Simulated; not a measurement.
# Charge state +1 of H_i (antibonding, by C) in C (Fd-3m), part 2 of 2

Wanted: the geometry of H_i (antibonding, by C) at charge +1 in C (Fd-3m), and the states that it brings. We take a cell of 128 host atoms with 1 H put in.

Plane-wave PAW DFT, PBEsol; relaxation and single points of a defect supercell at fixed charge in a uniform background.

So far: The structure; Relaxing the atoms, PBEsol.

### Step 3. Single point

Level of this step: plane-wave PAW DFT, PBEsol; single point of a charged defect supercell on the structure relaxed with PBEsol; PAW set soft_1.

Defect states can disperse in a cell of this size, so the energy is taken again at a 2×2×2 shifted mesh, on the relaxed structure. This run also reports how far each state near the gap is spread.

The sampling is now a 2×2×2 shifted mesh.

qp1.point/input.yaml reads:

```yaml
crystal:
  checkpoint: "../qp1.relax.run"
  host: checkpoint
total_charge: 1
basis:
  ecutwfc: 420
  xc_grid: 2
hamiltonian:
  xc: pbesol
  pseudopotentials: { kind: paw, paw: { folder: soft_1 }, xc_functional: pbe }
kpoints:
  mp_grid: { grid: [2, 2, 2], shift: [0.5, 0.5, 0.5] }
scf:
  occupations: { method: fermi_dirac, width: 0.01 }
  max_iter: 80
output:
  forces: true
  eigenvalues: true
  charged_corrections:
    epsilon: 5.87
    static_epsilon: 5.87
    defect_position: [0.633796, 0.455401, 0.455401]
  eigenstates: { localisation: true }
  populations: true
  band_densities: [{ bands: [v1, v1] }, { bands: [c1, c1] }]
  write_density: true
  write_potential: true
  volumetric_format: npy
checkpoint:
  read: "../qp1.relax.run"
  write: "../qp1.point.run"
  compress: false
  write_wavefunctions: false
  write_every: 100000
```

Launch:

```console
$ dft run input.yaml --threads 4 --pin off --max-ram 7536MiB --backend cpu --events-out ev --progress --plain --runs-dir out
```

Numbers of over 12 decimals in the logs are rounded to 6 here.

Log:

```text
[...]
crystal.checkpoint: the structure is that of <dir>, a `relax` run, at its step 14: its result, under pbesol at a charge of 1 e; 129 atoms read, 0 with a starting moment; crystal.structure_sha256 for this input is
[...]
Crystal: 129 atoms, lattice volume = 686.268 Å³
Basis set: ecut = 420 eV, 13443 PW (Γ), exchange–correlation on 144×144×144 points (8 copies of the dense FFT grid, shifted against one another)
Bands: 385, of which v1, the nominal top of the filled ones, is band 256 counted from 1 (255 counted from 0)
Symmetry: 1 space group operations
[...]
k-points: 4 of 8 (time reversal used)
[...]
iter 1 solved again at ethr=4.54e-6 eV; its pass at ethr=3.10e-3 eV (dr2=2.33e-2 eV) is discarded
[...]
SCF iter   6: F=-31597.631386 eV  HF=-31597.631386 eV  |F-HF|=9.53e-10  |Δ(HF+E_count)|=   2.84e-8  Δρ=1.24e-6  dr2=6.18e-9  ethr=1.95e-11  ⟨swp⟩=15.0  Hψ=9556  notcnv=0
SCF 1 converged in 6 iterations: F = -31597.631386 eV  dr2 = 6.18e-9
[...]
SCF converged after 6 iterations
Free energy (F): -31597.631386 eV
[...]
Internal energy: -31597.631386 eV  (E = F + TS)
E sigma→0 (E₀):  -31597.631386 eV
Fermi energy:    16.071037 eV
[...]
--- Forces (eV/Å), atoms counted from 1 ---
  atom   1  C      0.03984735     0.04032650     0.03900137
  atom   2  C     -0.04005715    -0.04076258    -0.04030585
  [... 75 atoms left out ...]
  atom  78  C     -0.04584702    -0.03043773    -0.02544711
  [... 5 atoms left out ...]
  atom  84  C      0.01880336    -0.02456573    -0.02092117
  atom  85  C      0.07882400     0.01751738    -0.11912024
  atom  86  C     -0.03500106    -0.04082807    -0.04265479
  [... 21 atoms left out ...]
  atom 108  C     -0.04142714    -0.03114799    -0.04184615
  atom 109  C      0.03526548     0.04321752     0.03837124
  atom 110  C     -0.04052065    -0.03850300    -0.04151696
  [... 4 atoms left out ...]
  atom 115  C      0.01841646     0.07714393     0.06119668
  [... 1 atom left out ...]
  atom 117  C      0.02014830     0.04539355     0.03080713
  [... 11 atoms left out ...]
  atom 129  H     -0.05644151    -0.02953410     0.09508382
  max |Σ_I F_I| component: 8.56e-6 eV/Å
--- Charged-cell corrections in eV (Makov–Payne, q = +1.000 e, ε = 5.870) ---
[...]
E_corr1          = +0.401629  (monopole, q²α_M/2εL)
[...]
--- Band table (eV) ---
[...]
[... further k-points left out ...]
--- Löwdin populations: 129 sites ---
  site symbol       q [e]
     0      C      3.9821
     1      C      3.9821
  [... 75 atoms left out ...]
    77      C      3.9867
  [... 5 atoms left out ...]
    83      C      3.9783
    84      C      3.9787
    85      C      3.9825
  [... 21 atoms left out ...]
   107      C      3.9866
   108      C      3.9899
   109      C      3.9854
  [... 4 atoms left out ...]
   114      C      3.9888
  [... 1 atom left out ...]
   116      C      3.9969
  [... 11 atoms left out ...]
   128      H      0.5954
  spilling = 0.003266 (of n_electrons = 512.000000)
--- Band densities, each state counted as filled ---
  window                                       electrons  max residual (eV)  cut levels
  bands: [v1, v1]                               2.000000            9.8e-10           0
  bands: [c1, c1]                               2.000000             2.0e-4           0
```

Wall time 2.4 min (4 threads of Arm Neoverse V1, shared host); peak memory 4.6 GiB; 8.7 min of CPU time.

Under PBEsol at a 2×2×2 shifted mesh the largest force component on this structure is 0.12 eV/Å, so it isn't at rest in these settings.

States next to the filling edge at the first k-point, on the run's own zero (eigenstates.tsv). The participation number counts the atoms that a state is spread over, of 129; bands count from 0.

| spin | band | energy (eV) | occupation | participation | largest share on | share |
| --- | --- | --- | --- | --- | --- | --- |
| both | 250 | 12.846 | 2.00 | 98.3 | C17 | 0.02 |
| both | 251 | 13.083 | 2.00 | 125.0 | C7 | 0.01 |
| both | 252 | 13.095 | 2.00 | 125.4 | C34 | 0.01 |
| both | 253 | 13.650 | 2.00 | 124.1 | C7 | 0.01 |
| both | 254 | 14.162 | 2.00 | 124.9 | C26 | 0.01 |
| both | 255 | 14.179 | 2.00 | 125.7 | C1 | 0.01 |
| both | 256 | 17.961 | 0.00 | 16.1 | H129 | 0.20 |
| both | 257 | 18.501 | 0.00 | 20.9 | C84 | 0.15 |
| both | 258 | 18.945 | 0.00 | 97.5 | C86 | 0.04 |
| both | 259 | 18.985 | 0.00 | 101.8 | C85 | 0.02 |
| both | 260 | 19.035 | 0.00 | 119.0 | C117 | 0.02 |

Under PBEsol at the first k-point of a 2×2×2 shifted mesh, the highest filled state is spread over 126 of 129 atoms, and the lowest empty one, 3.78 eV above it, is spread over 16 of 129 atoms.

Valence electrons by atom (Löwdin), nearest atoms first, with the excess over far atoms of the same element, which can also hold differences between inequivalent host sites (the log counts sites from 0):

| atom | distance from the centre (Å) | electrons | excess |
| --- | --- | --- | --- |
| H129 | 0.72 | 0.595 | - |
| C85 | 1.13 | 3.979 | -0.003 |
| C78 | 1.56 | 3.987 | 0.005 |
| C86 | 1.60 | 3.983 | 0.001 |
| C84 | 1.62 | 3.978 | -0.004 |
| C109 | 1.71 | 3.990 | 0.008 |
| C117 | 1.73 | 3.997 | 0.015 |
| C115 | 1.75 | 3.989 | 0.007 |

Smooth density of the highest filled band in the ab plane at fractional z = 0.455, through the centre, with atoms of C and H within 0.45 Å of it.

Values in units of 1e-3 Å⁻³, 13 rows by 16 columns, each cell a mean:
```
4.0 1.8 0.2 0.8 3.9 1.8 0.2 0.7 3.9 1.9 0.1 0.7 3.8 1.9 0.2 0.7
1.0 0.7 0.6 0.3 0.8 0.7 0.5 0.2 0.7 0.6 0.5 0.3 0.8 0.7 0.6 0.3
6.5 2.9 0.7 3.0 5.6 2.5 0.7 2.4 4.8 2.0 0.8 2.7 6.0 2.5 0.8 2.9
6.2 2.5 0.2 1.6 5.8 2.2 0.2 1.3 5.4 2.0 0.2 1.5 5.7 2.4 0.2 1.6
0.6 0.8 0.4 0.1 0.5 0.6 0.2 0.1 0.3 0.4 0.2 0.1 0.5 0.6 0.3 0.1
4.4 2.0 0.7 1.9 3.5 1.7 0.4 0.9 1.8 1.3 0.5 1.5 2.9 1.5 0.7 1.9
8.1 2.6 0.3 2.4 7.7 2.4 0.2 1.3 4.1 1.6 0.2 1.9 5.7 1.8 0.2 2.3
0.9 1.0 0.3 0.1 0.7 0.8 0.3 0.1 0.4 0.4 0.2 0.1 0.6 0.7 0.2 0.1
3.0 1.6 1.0 1.3 2.8 1.6 0.9 1.1 2.2 1.3 0.7 1.1 2.5 1.4 0.8 1.2
8.6 3.0 0.5 3.6 9.5 3.2 0.5 3.0 8.5 2.6 0.4 3.0 7.3 2.4 0.4 3.2
2.2 1.3 0.2 0.3 2.0 1.3 0.2 0.2 1.7 1.1 0.1 0.3 1.8 1.1 0.2 0.3
1.9 1.1 0.9 0.7 1.7 1.1 1.0 0.6 1.5 1.0 0.9 0.7 1.7 1.0 0.9 0.7
8.0 3.5 0.8 4.0 8.3 3.4 0.8 3.8 8.5 3.2 0.7 3.6 8.0 3.4 0.7 3.6
```
Columns run along a (9.9 Å), rows up along b (9.9 Å). Atoms in or near the plane, at fractional coordinates: C at (0.00, 0.00), C at (0.00, 0.25), C at (0.00, 0.50), C at (0.00, 0.75), C at (0.25, 0.00), C at (0.25, 0.25), C at (0.25, 0.50), C at (0.25, 0.75), C at (0.50, 0.00), C at (0.50, 0.25), C at (0.49, 0.49), C at (0.50, 0.75), C at (0.75, 0.00), C at (0.75, 0.25) and more.

Smooth density of the lowest empty band in the ab plane at fractional z = 0.455, through the centre, with atoms of C and H within 0.45 Å of it.

Values in Å⁻³, 13 rows by 16 columns, each cell a mean:
```
0.00 0.00 0.00 0.00 0.00 0.00 0.00 0.00 0.00 0.00 0.00 0.00 0.00 0.00 0.00 0.00
0.00 0.00 0.00 0.00 0.00 0.00 0.00 0.00 0.00 0.00 0.00 0.00 0.00 0.00 0.00 0.00
0.00 0.00 0.00 0.00 0.01 0.00 0.00 0.00 0.01 0.01 0.00 0.00 0.00 0.00 0.00 0.00
0.00 0.00 0.00 0.00 0.01 0.01 0.00 0.01 0.01 0.00 0.00 0.00 0.00 0.00 0.00 0.00
0.00 0.00 0.00 0.00 0.00 0.00 0.00 0.01 0.00 0.02 0.00 0.00 0.00 0.00 0.00 0.00
0.00 0.00 0.00 0.00 0.00 0.00 0.01 0.06 0.03 0.17 0.07 0.01 0.02 0.00 0.00 0.00
0.00 0.00 0.00 0.00 0.00 0.00 0.00 0.04 0.06 0.11 0.14 0.02 0.01 0.00 0.00 0.00
0.00 0.00 0.00 0.00 0.00 0.00 0.00 0.00 0.02 0.01 0.02 0.02 0.00 0.00 0.00 0.00
0.00 0.00 0.00 0.00 0.00 0.00 0.00 0.00 0.00 0.00 0.00 0.02 0.01 0.00 0.00 0.00
0.00 0.00 0.00 0.00 0.00 0.00 0.00 0.00 0.00 0.00 0.00 0.00 0.01 0.00 0.00 0.00
0.00 0.00 0.00 0.00 0.00 0.00 0.00 0.00 0.00 0.00 0.00 0.00 0.00 0.00 0.00 0.00
0.00 0.00 0.00 0.00 0.00 0.00 0.00 0.00 0.00 0.00 0.00 0.00 0.00 0.00 0.00 0.00
0.00 0.00 0.00 0.00 0.00 0.00 0.00 0.00 0.00 0.00 0.00 0.00 0.00 0.00 0.00 0.00
```
Columns run along a (9.9 Å), rows up along b (9.9 Å). Atoms in or near the plane, at fractional coordinates: C at (0.00, 0.00), C at (0.00, 0.25), C at (0.00, 0.50), C at (0.00, 0.75), C at (0.25, 0.00), C at (0.25, 0.25), C at (0.25, 0.50), C at (0.25, 0.75), C at (0.50, 0.00), C at (0.50, 0.25), C at (0.49, 0.49), C at (0.50, 0.75), C at (0.75, 0.00), C at (0.75, 0.25) and more.

Electrostatic potential energy in the ab plane at fractional z = 0.455, through the centre, with atoms of C and H within 0.45 Å of it. With pseudopotentials it is smooth inside the atoms' cores, unlike the true potential.

Ten even steps from '_' (-30 eV) to '@' (15 eV), each cell a mean:
```
==--**@@@@@@%%==--**@@@@@@%%==--**@@@@@@%%==--**@@@@@@%%
@@%%%%@@@@@@@@@@%%%%@@@@@@@@@@%%%%@@@@@@@@@@%%%%@@@@@@@@
@@@@@@@@@@@@@@@@@@@@@@@@@@@@@@@@@@@@@@@@@@@@@@@@@@@@@@@@
%%@@@@@@@@%%##%%@@@@@@@@%%##%%@@@@@@@@%%##%%@@@@@@@@%%##
::**%%@@@@##--::++%%@@@@##--::**%%@@@@##--::++%%@@@@##--
__..**@@@@%%--__..##@@@@%%==__..**@@@@%%--__..##@@@@%%==
==--**@@@@@@%%==--**@@@@@@%%==--**@@@@@@%%==--**@@@@@@%%
@@%%%%@@@@@@@@@@%%%%@@@@@@@@%%%%%%@@@@@@@@@@%%%%@@@@@@@@
@@@@@@@@@@@@@@@@@@@@@@@@@@@@@@@@%%@@@@@@@@@@@@@@@@@@@@@@
%%@@@@@@@@%%##%%@@%%%%@@%%%%%%%%%%%%@@%%##%%@@@@@@@@%%##
::**%%@@@@##--::**%%@@@@##==--++++**%%##--::++%%@@@@##--
__..**@@@@%%--__..##@@@@%%--__::==++%%%%--__..**@@@@%%--
==--**@@@@@@%%==--**@@@@@@%%==--**%%%%@@%%==--**@@@@@@%%
@@%%%%@@@@@@@@@@%%%%@@@@@@@@%%%%%%@@@@@@@@@@%%%%@@@@@@@@
@@@@@@@@@@@@@@@@@@@@@@@@@@@@@@@@@@@@@@@@@@@@@@@@@@@@@@@@
%%@@@@@@@@%%##%%@@@@@@@@%%##%%@@@@@@@@%%##%%@@@@@@@@%%##
::**%%@@@@##--::**%%@@@@##--::**%%@@@@##--::++%%@@@@##--
__..**@@@@%%--__..##@@@@%%--__..**@@@@%%--__..##@@@@%%==
==--**@@@@@@%%==--**@@@@@@%%==--**@@@@@@%%==--**@@@@@@%%
@@%%%%@@@@@@@@@@%%%%@@@@@@@@@@%%%%@@@@@@@@@@%%%%@@@@@@@@
@@@@@@@@@@@@@@@@@@@@@@@@@@@@@@@@@@@@@@@@@@@@@@@@@@@@@@@@
%%@@@@@@@@%%##%%@@@@@@@@%%##%%@@@@@@@@%%##%%@@@@@@@@%%##
::**%%@@@@##--::**%%@@@@##--::**%%@@@@##--::**%%@@@@##--
__..**@@@@%%--__..##@@@@%%--__..**@@@@%%--__..##@@@@%%--
```
Columns run along a (9.9 Å; values clipped at the 3rd and 97th percentile), rows up along b (9.9 Å). Atoms in or near the plane, at fractional coordinates: C at (0.00, 0.00), C at (0.00, 0.25), C at (0.00, 0.50), C at (0.00, 0.75), C at (0.25, 0.00), C at (0.25, 0.25), C at (0.25, 0.50), C at (0.25, 0.75), C at (0.50, 0.00), C at (0.50, 0.25), C at (0.49, 0.49), C at (0.50, 0.75), C at (0.75, 0.00), C at (0.75, 0.25) and more.

From the caveats of place-levels on the PBEsol run of this state at a 2×2×2 shifted mesh, each cut to its opening words:

- charge +1: it parts from the run at its places by a charge that spreads by about 1.7 Å along one vector (1.4 Å or more is wide), by its potential at epsilon 5.87, taken [...]

### Step 4. Outcome

| Item | Value |
| --- | --- |
| charge | +1 |
| total moment | none, the run has no spin polarisation |
| energy gained in the first finished relaxation of this state as set up | 9.29 eV, from the start as set up |
| largest displacement from the places given at the start | 0.71 Å |
| neighbours of H129 | C 1.18, C 1.27, C 1.45, C 1.66, C 1.79, C 1.84 Å |
| highest filled state at the first k-point | spread over 126 of 129 atoms |
| lowest empty state at the first k-point | 3.78 eV above it, spread over 16 of 129 atoms |

What this shows: At charge +1 the cell relaxes by 9.29 eV from its start (a figure that depends in part on that start) in its first finished relaxation; after the last one (PBEsol) atoms stand up to 0.71 Å from the places given at the start; at the first k-point the highest filled state is spread over 126 of 129 atoms and the lowest empty one lies 3.78 eV above it. place-levels (PBEsol) holds charge +1 at 0 μB, and puts (+1/0) at 2.03 eV above the valence top, with a gap of 4.11 eV. The energy fell by 9.293 eV from the randomly displaced start; against the sites as typed, H129 ends farthest off, by 0.71 Å, once the mean shift is taken out. H129 ends 0.72 Å from where it was put, so the defect's name tells the start alone. Against a neutral run at the same places, place-levels reads the difference in charge as wide (1.71 Å where it is widest against the cell, wide from 1.40 Å); the carrier so read can be that of either run. What this leaves open: PBEsol makes the gap too small and tends to spread out bound carriers; force components of up to 0.12 eV/Å remain in a run at the final settings.

[Logs are printed without paths, hosts, clocks, repeated set-up lines and the standing remarks that a program may print on its own settings, such as how far it seeks lower states.]

[Hosts, paths, dates, database ids (printed as entryN), source tags and the programs' standing remarks are cut or masked in the printed files.]

[A defect's name tells the site on which it was built; relaxed atoms can leave that site.]

[For some hosts the program warned that the k-mesh of the response run may be too coarse for force constants and the static dielectric constant; such warnings are not shown here.]
